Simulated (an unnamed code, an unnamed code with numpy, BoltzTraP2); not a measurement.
# CdF2: polar coupling, polarons and model mobilities

Wanted: Fröhlich constants, polaron energies and a first estimate of mobilities in CdF2. The cell was relaxed beforehand at this level; its volume lies 5.0 % under that of the starting entry.

Main program and level: unnamed code; DFT LDA, scalar-relativistic, plane waves, PAW.

## 1. The structure

The structure is cubic, space group Fm-3m (No. 225). The conventional cell has a = 5.298 Å, b = 5.298 Å, c = 5.298 Å, α = 90.00°, β = 90.00°, γ = 90.00°. Nearest to Cd lie 8 F at 2.29 Å. Nearest to F lie 4 Cd at 2.29 Å. Farther neighbours and most contacts between anions are not listed.

## 2. Tight relaxation

The runs that follow take small differences, which need a base closer to rest than an ordinary relaxation gives.

File input.yaml:

```yaml
crystal:
  lattice:
    - [0.0, 2.6488276257, 2.6488276257]
    - [2.6488276257, 0.0, 2.6488276257]
    - [2.6488276257, 2.6488276257, 0.0]
  atoms:
    - { symbol: Cd, position: [0.0, 0.0, 0.0] }
    - { symbol: F, position: [0.25, 0.25, 0.25] }
    - { symbol: F, position: [0.75, 0.75, 0.75] }
kpoints:
  mp_grid: { grid: [8, 8, 8] }
hamiltonian:
  xc: lda
scf:
  occupations: { method: fixed }
output:
  forces: true
  stress: true
  eigenvalues: true
relax:
  adjacent_minimum: "off"
  f_tol: 0.001
  max_steps: 60
  cell: { stress_tol: 0.01 }
```

Launch:

```bash
$ dft run input.yaml --threads 2 --pin off --max-ram 5120MiB --backend cpu --events-out ev --progress --plain --runs-dir out
```

Numbers of over 12 decimals in the logs are rounded to 6 here.

What it wrote:

```text
Engine: dft, aarch64-unknown-linux-gnu
Pseudopotentials: kind: paw
Pseudopotential: Cd, paw, valence charge 20, recommended cutoff 420 eV (normal), Cd.paw
Pseudopotential: F, paw, valence charge 7, recommended cutoff 420 eV (normal), F.paw
Functional definition: SPW92
  exchange = slater_x
  correlation = pw_c
Crystal: 3 atoms, lattice volume = 37.170 Å³
Basis set: ecut = 420 eV, 725 PW (Γ)
[...]
F+E_penalty+E_count = -9706.35155927 eV   max|allowed force component| = 2.467e-17 eV/Å   (the final SCF, on the basis selected at the relaxed cell)
  cell:  # Å, volume = 37.1649 Å³
    - [0, 2.648710, 2.648710]
    - [2.648710, 0, 2.648710]
    - [2.648710, 2.648710, 0]
  atoms:
    - { symbol: Cd, position: [0, 0, 0] }
    - { symbol: F, position: [0.25, 0.25, 0.25] }
    - { symbol: F, position: [0.750000, 0.750000, 0.750000] }
[key lines of the parts left out:]
SCF converged after 4 iterations
Free energy (F): -9706.351559 eV
Fermi energy:    6.809698 eV
P = ⅓ Tr σ = -0.0018 GPa (-0.018 kbar)
```

Run time: 1.8 s. Hardware: 2 threads of Arm Neoverse V2, shared host; peak memory 0.29 GiB.

Little changed from the start: no atom moved by 0.005 Å and no cell edge by 0.1 %.

Numbers from this step:

```yaml
free_energy: -9706.3516 eV
pressure: -0.001828 GPa
energy_per_atom: -3235.4505 eV
volume_per_atom: 12.39 Å³
vbm_k: 0.25, -0.5, -0.25
cbm_k: 0, 0, 0
gap_on_the_ground_state_mesh: 2.992 eV
direct_gap_on_the_ground_state_mesh: 3.398 eV
```

## 3. Effective masses

The curvature is taken from levels at small steps around each extremum, in 13 directions and at two step lengths.

File input.yaml:

```yaml
crystal:
  lattice:
    - [0.0, 2.6487099273, 2.6487099273]
    - [2.6487099273, 0.0, 2.6487099273]
    - [2.6487099273, 2.6487099273, 0.0]
  atoms:
    - { symbol: Cd, position: [0.0, 0.0, 0.0] }
    - { symbol: F, position: [0.25, 0.25, 0.25] }
    - { symbol: F, position: [0.75, 0.75, 0.75] }
kpoints:
  mp_grid: { grid: [8, 8, 8] }
hamiltonian:
  xc: lda
scf:
  occupations: { method: gaussian, width: 0.01 }
  n_extra_bands: 9
output:
  eigenvalues: true
  eigenstates:
    kpoints:
      - [0.0, 0.0, 0.0]
      - [0.0, 0.003372442, 0.003372442]
      - [0.003372442, 0.0, 0.003372442]
      - [0.003372442, 0.003372442, 0.0]
      - [0.002384677, 0.002384677, 0.004769354]
      - [-0.002384677, 0.002384677, 0.0]
      - [0.002384677, 0.004769354, 0.002384677]
      - [-0.002384677, 0.0, 0.002384677]
      [... 151 more points cut here ...]
checkpoint:
  read: start.run
  write: ck
  compress: false
  write_wavefunctions: false
  write_every: 100000
```

What it wrote:

```text
[...]
Crystal: 3 atoms, lattice volume = 37.165 Å³
Basis set: ecut = 420 eV, 725 PW (Γ)
Bands: 26, of which v1, the nominal top of the filled ones, is band 17 counted from 1 (16 counted from 0)
Symmetry: 48 space group operations
[...]
k-points: 29 of 512
[...]
--- Band table (eV; the first three rows and the last of 29) ---
  k-point 0: bands = [... 13 lower, 5.6546, 6.4038, 6.4038, 6.4038, 9.8021, 19.3470, 19.3470, 19.3470, ... 5 higher]
  k-point 1: bands = [... 13 lower, 5.5612, 6.2497, 6.3949, 6.3949, 10.4165, 18.6201, 19.6036, 19.6036, ... 5 higher]
  k-point 2: bands = [... 13 lower, 5.2695, 5.6410, 6.4087, 6.4087, 11.7833, 17.4427, 20.2719, 20.2719, ... 5 higher]
  k-point 28: bands = [... 13 lower, 5.1451, 5.1451, 6.0643, 6.8097, 15.0468, 18.0058, 18.5627, 18.5627, ... 5 higher]
[key lines of the parts left out:]
SCF converged after 2 iterations
Free energy (F): -9706.351559 eV
Fermi energy:    8.305951 eV
```

It took 2.5 s on 2 threads; peak memory 0.31 GiB.

This step gave:

- gap: 2.992 eV
- least direct gap at the extrema: 3.398 eV

Principal masses from central differences at 0.008 and 0.03 1/Å; none where several bands meet, where no mass tensor could be fitted or where the gap at the point is too small for a parabola. Band extrema:

| band | point | k1 | k2 | k3 | valleys in the zone | degeneracy | E - E_VBM (eV) | direct gap there (eV) | m1 (m_e) | m2 (m_e) | m3 (m_e) | DOS mass of one valley (m_e) | conductivity mass (m_e) | non-parabolicity (1/eV) |
| --- | --- | --- | --- | --- | --- | --- | --- | --- | --- | --- | --- | --- | --- | --- |
| conduction | Γ | 0 | 0 | 0 | 1 | 1 | 2.992 | 3.398 | 0.369 | 0.369 | 0.369 | 0.369 | 0.369 | - |
| valence | W | 0.25 | -0.5 | -0.25 | 6 | 1 | 0 | 8.237 | 2.17 | 2.17 | 6.47 | 3.12 | 2.79 | - |
| valence | Γ | 0 | 0 | 0 | 1 | 3 | -0.4059 | 3.398 | - | - | - | - | - | - |

The refined gap is 2.992 eV, within a few meV of the value on the ground-state mesh.

## 4. Deformation potentials

Levels of different cells share no zero. Differences between bands need none; single edges are taken against the potential at the nuclei and a deep semicore band.

This step: DFT LDA, scalar-relativistic, plane waves, PAW (unnamed code with numpy post-processing).

This step gave:

```yaml
bulk_modulus: 127 GPa
conduction_volume_potential: -2.144 eV, from the deepest semicore band
valence_volume_potential: 1.474 eV, from the deepest semicore band
c11: 205.2 GPa
c12: 87.7 GPa
c44: 25.2 GPa
volume_deformation_potential_of_the_gap: -3.618 eV, dE_gap/dlnV
pressure_coefficient_of_the_gap: 28.5 meV/GPa
```

Central differences at +-0.005; hydro per unit volume strain; trig: xy = yz = xz; mean over a degenerate set; potential at the nuclei: smooth potential under a Gaussian of 0.2 Å, mean over atoms; neither reference gives absolute potentials. Deformation, by row:

| strain | band | point | kx (Å⁻¹) | ky (Å⁻¹) | kz (Å⁻¹) | dE/d(strain), from the electrostatic potential at the nuclei (eV) | the same from the deepest semicore band (eV) | lowest branch less the mean (eV) | highest branch less the mean (eV) |
| --- | --- | --- | --- | --- | --- | --- | --- | --- | --- |
| hydro | conduction | Γ | 0 | 0 | 0 | -4.823 | -2.144 | - | - |
| hydro | valence | W | 0 | 0.593 | -1.186 | -1.205 | 1.474 | - | - |
| zz | conduction | Γ | 0 | 0 | 0 | -4.825 | -2.14 | - | - |
| zz | valence | W | 0 | 0.593 | -1.186 | -1.514 | 1.171 | - | - |
| zz | valence | W | 0 | 1.186 | 0.593 | -0.59 | 2.095 | - | - |
| trig | conduction | Γ | 0 | 0 | 0 | 0.012 | 0.002 | - | - |
| trig | valence | W | 0 | 0.593 | -1.186 | -0.019 | -0.029 | - | - |

One per cent more volume, by uniform scaling, moves the gap of 2.99 eV by -36 meV.

## 5. Zone-centre phonons and dielectric response

The response to fields and displacements at Γ gives ε∞, the Born charges and the optical modes.

This step: DFT LDA, scalar-relativistic, plane waves, PAW (unnamed code).

input.yaml, the sections that differ from step 3:

```yaml
scf:
  occupations: { method: fixed }
output:
  eigenvalues: true
phonons:
  method: dfpt
  dielectric: true
  rigid_motions: translations
# crystal, kpoints, hamiltonian: as in step 3
# checkpoint: removed
```

What it wrote:

```text
[...]
Crystal: 3 atoms, lattice volume = 37.165 Å³
Basis set: ecut = 420 eV, 725 PW (Γ), exchange–correlation on 54×54×54 points (8 copies of the dense FFT grid, shifted against one another)
Bands: 21, of which v1, the nominal top of the filled ones, is band 17 counted from 1 (16 counted from 0)
[... 1 set-up line as in the run before ...]
k-points: 95 of 512 (irreducible under 4 space group operations, time reversal used)
[...]
optical modes at Γ + LO–TO along q̂ = [1.0000, 0.0000, 0.0000]:
      ω (cm⁻¹)  modes    IR ((D/Å)²/amu)
[...]
optical modes at Γ + LO–TO along q̂ = [0.0000, 1.0000, 0.0000]:
      ω (cm⁻¹)  modes    IR ((D/Å)²/amu)
[...]
390.12      1             4.9107
  optical modes at Γ + LO–TO along q̂ = [0.0000, 0.0000, 1.0000]:
      ω (cm⁻¹)  modes    IR ((D/Å)²/amu)
        236.95      2             9.8214
        318.77      3             0.0000
        390.12      1             4.9107
[key lines of the parts left out:]
SCF converged after 7 iterations
Free energy (F): -9706.351559 eV
Fermi energy:    6.809698 eV
```

Run time: 17 s. Hardware: 2 threads; peak memory 0.54 GiB.

Numbers from this step:

| Item | Value |
| --- | --- |
| point group | m-3m |

ε∞:

```
2.93 0.00 0.00
0.00 2.93 0.00
0.00 0.00 2.93
```

ε₀ (ions relaxed, fixed cell):

```
7.95 0.00 0.00
0.00 7.95 0.00
0.00 0.00 7.95
```

Born charge (rows field, columns displacement) (e), principal values of the symmetric part by kind of site:

| atom | atoms with these values | low | middle | high | mean |
| --- | --- | --- | --- | --- | --- |
| Cd1 | 1 | 2.46 | 2.46 | 2.46 | 2.46 |
| F2 | 2 | -1.23 | -1.23 | -1.23 | -1.23 |

In full for F2:

```
-1.23  0.00  0.00
 0.00 -1.23  0.00
 0.00  0.00 -1.23
```

Transverse modes. Lines of the infrared spectrum (strongest = 100):

| position (cm⁻¹) | label | IR intensity ((D/A)^2/amu), degenerate modes summed, relative |
| --- | --- | --- |
| 237 | T1u | 100 |
| 319 | T2g | 0.0 |

No LO-TO term; unit eigenvectors of the mass-weighted matrix. The modes at Γ (shares of kinetic energy by element, %):

| mode | frequency (cm⁻¹) | symmetry | Cd % | F % |
| --- | --- | --- | --- | --- |
| 1 | 0.0 | T1u | 75 | 25 |
| 2 | 0.0 | T1u | 75 | 25 |
| 3 | 0.0 | T1u | 75 | 25 |
| 4 | 236.9 | T1u | 25 | 75 |
| 5 | 236.9 | T1u | 25 | 75 |
| 6 | 236.9 | T1u | 25 | 75 |
| 7 | 318.8 | T2g | 0 | 100 |
| 8 | 318.8 | T2g | 0 | 100 |
| 9 | 318.8 | T2g | 0 | 100 |

Displacements in mode 6 (236.9 cm⁻¹), the largest set to 1:
```
Cd1  0.00  0.01 -0.34
F2   0.00 -0.03  1.00
F3   0.00 -0.03  1.00
```

Displacements in mode 8 (318.8 cm⁻¹), the largest set to 1:
```
Cd1  0.00  0.00  0.00
F2   0.00  0.00  1.00
F3   0.00  0.00 -1.00
```

The ions raise the dielectric constant from 2.93 to 7.95, as means over the axes. At Γ itself the modes leave out the LO-TO term; with it the longitudinal polar modes lie above their transverse partners.

## 6. Models fed with these numbers

The masses and dielectric data now enter closed formulas: Feynman's polaron for polar coupling, and, with the potentials and the stiffness, relaxation times for acoustic, polar and impurity scattering.

This step: DFT LDA, scalar-relativistic, plane waves, PAW (unnamed code with numpy post-processing).

Numbers from this step:

| Item | Value |
| --- | --- |
| electron hydrogenic level | 79.4 meV, effective-mass donor or acceptor, conductivity mass and static constant |
| electron bohr radius | 11.4 Å |

Parabolic valleys; elastic rates added, polar scattering with in-scattering (Rode's ladder). Electrons at 300 K, model:

| n = N_ionised (cm^-3) | mobility (cm²/Vs) | \|S\| (uV/K) | conductivity (S/cm) | power factor (uW/cm K²) |
| --- | --- | --- | --- | --- |
| 1.00e15 | 76 | 909 | 0.0122 | 0.0101 |
| 1.00e16 | 75 | 712 | 0.12 | 0.0609 |
| 1.00e17 | 70.1 | 517 | 1.12 | 0.3 |
| 1.00e18 | 56.7 | 329 | 9.08 | 0.981 |
| 1.00e19 | 42 | 159 | 67.3 | 1.71 |
| 1.00e20 | 43.5 | 52 | 696 | 1.87 |

Isotropic Froehlich model, one effective LO mode; binding, v, w, mass and radius near 0 K, while the mobility takes v and w at 300 K. Polarons, by row:

| carrier | Froehlich alpha | alpha hw (meV) | Feynman binding energy (meV) | v | w | model mass v²/w² (band masses) | radius (Å) | Hellwarth mobility at 300 K (cm²/Vs) |
| --- | --- | --- | --- | --- | --- | --- | --- | --- |
| electron | 2.19 | 106 | 110 | 3.23 | 2.64 | 1.5 | 24.4 | 30.5 |
| hole | 6.37 | 308 | 352 | 5.08 | 1.71 | 8.78 | 4.1 | 0.413 |

300 K, model. Table of mobility, electron, mobility by carriers:

| carriers (cm^-3) | mobility, electron, mobility (cm²/Vs) |
| --- | --- |
| 1.0e15 | 76 |
| 1.0e16 | 75 |
| 1.0e17 | 70.1 |
| 1.0e18 | 56.7 |
| 1.0e19 | 42 |
| 1.0e20 | 43.5 |

Models at n = N_ionised = 1e16 cm^-3; no intervalley or optical deformation scattering. Table of electron mobility by temperature; values in cm²/Vs:

| temperature (K) | Hellwarth polaron | acoustic | polar optical | impurity | total |
| --- | --- | --- | --- | --- | --- |
| 100 | 592 | 1.5e5 | 4750 | 6800 | 2310 |
| 150 | 127 | 81300 | 673 | 10700 | 581 |
| 200 | 61 | 52800 | 235 | 15100 | 222 |
| 300 | 30.5 | 28800 | 76.4 | 24500 | 75 |
| 400 | 21.9 | 18700 | 43.4 | 35000 | 43 |
| 500 | 18 | 13400 | 31.3 | 46200 | 31.1 |
| 700 | 14.3 | 8070 | 22.1 | 70800 | 22 |

Models at n = N_ionised = 1e16 cm^-3; no intervalley or optical deformation scattering. The hole mobility, Hellwarth polaron by temperature:

| temperature (K) | hole mobility, Hellwarth polaron (cm²/Vs) |
| --- | --- |
| 100 | 10.5 |
| 150 | 2.1 |
| 200 | 0.914 |
| 300 | 0.413 |
| 400 | 0.304 |
| 500 | 0.269 |
| 700 | 0.249 |

Formulas: α = (e²/4πε₀ħ)(1/ε∞ − 1/ε₀)√(m/2ħω) with the density-of-states mass of one valley; Feynman's variational v and w at temperature (Ōsaka), with Hellwarth's mobility on the conductivity mass; acoustic rate ∝ D² kT g(E)/C; Brooks–Herring impurities; elastic rates added at each energy, and the polar term solved with its in-scattering on Rode's ladder of energies E ± ħω; hydrogenic level 13.6 eV · m/ε₀² on the conductivity mass. The relaxation-time rows were computed again from the same inputs, since a first pass had left out the in-scattering and read low.

The models took:

| Item | Value |
| --- | --- |
| masses from | DFT LDA, scalar-relativistic, plane waves, PAW  |
| coupling from | DFT LDA, scalar-relativistic, plane waves, PAW  |
| ε∞ | 2.934  |
| ε static | 7.954  |
| LO energy | 48.37 meV, effective (Hellwarth-Biaggio B) |
| longitudinal modulus | 178.4 GPa |
| potential reference | deepest semicore band  |
| electron DOS mass | 0.369 m_e, one valley and band |
| electron conductivity mass | 0.369 m_e |
| electron valleys or bands | 1  |
| electron deformation potential | 2.14 eV (0.5 at least) |
| hole DOS mass | 3.12 m_e, one valley and band |
| hole conductivity mass | 2.79 m_e |
| hole valleys or bands | 6  |

## 7. Outcome

```yaml
electron_polaron: α = 2.19, binding 110 meV, Hellwarth mobility (polar modes) 30.5 cm²/Vs at 300 K
hole_polaron: α = 6.37, binding 352 meV, Hellwarth mobility (polar modes) 0.413 cm²/Vs at 300 K
electron_mobility_model_300_k_1e17_cm_minus3: 70.1 cm²/Vs
electron_hydrogenic_level: 79.4 meV, effective-mass donor or acceptor, conductivity mass and static constant
electron_bohr_radius: 11.4 Å
```

**Reading.** The relaxation-time mobilities include in-scattering, computed again from the inputs after a first pass without it. The electron couples with intermediate strength, and forms a large polaron of raised mass. The hole couples strongly (α over 6): the continuum model fails near the lattice spacing, and a small polaron is likely. No relaxation-time mobility is given for the hole: its polar coupling is too strong for a scattering picture. The continuum model cannot tell whether a carrier traps itself on a few atoms, as holes do in many halides and oxides. Two models stand side by side: the polaron model dresses the carrier and counts polar modes alone, while the relaxation-time model keeps the bare mass and adds acoustic and impurity scattering, so their mobilities need not agree. Hellwarth's formula also reads low where kT is well under the phonon energy, by about 3kT/2ħω. For electrons at 300 K and 1e16 cm⁻³ the polar optical scattering limits the model's mobility. These are closed-form models on parabolic, isotropic bands, good for trends. They leave out intervalley, optical deformation and piezoelectric scattering, so where polar coupling is weak the mobilities can be several times too high, for holes up to ten times. Semilocal functionals usually give gaps that are too small, and light masses that are too light along with them. Spin–orbit coupling is left out, which can shift and split bands of the heavier elements. Heavy hole masses rest on level differences of a few meV, which the changing plane-wave count disturbs at this cutoff; they can be off by a quarter.

[Launcher and loader lines and one remark on files are left out of these logs.]

[Logs are printed without paths, hosts, clocks, repeated set-up lines and the standing remarks that a program may print on its own settings, such as how far it seeks lower states.]

[Hosts, paths, dates, database ids (printed as entryN), source tags and the programs' standing remarks are cut or masked in the printed files.]
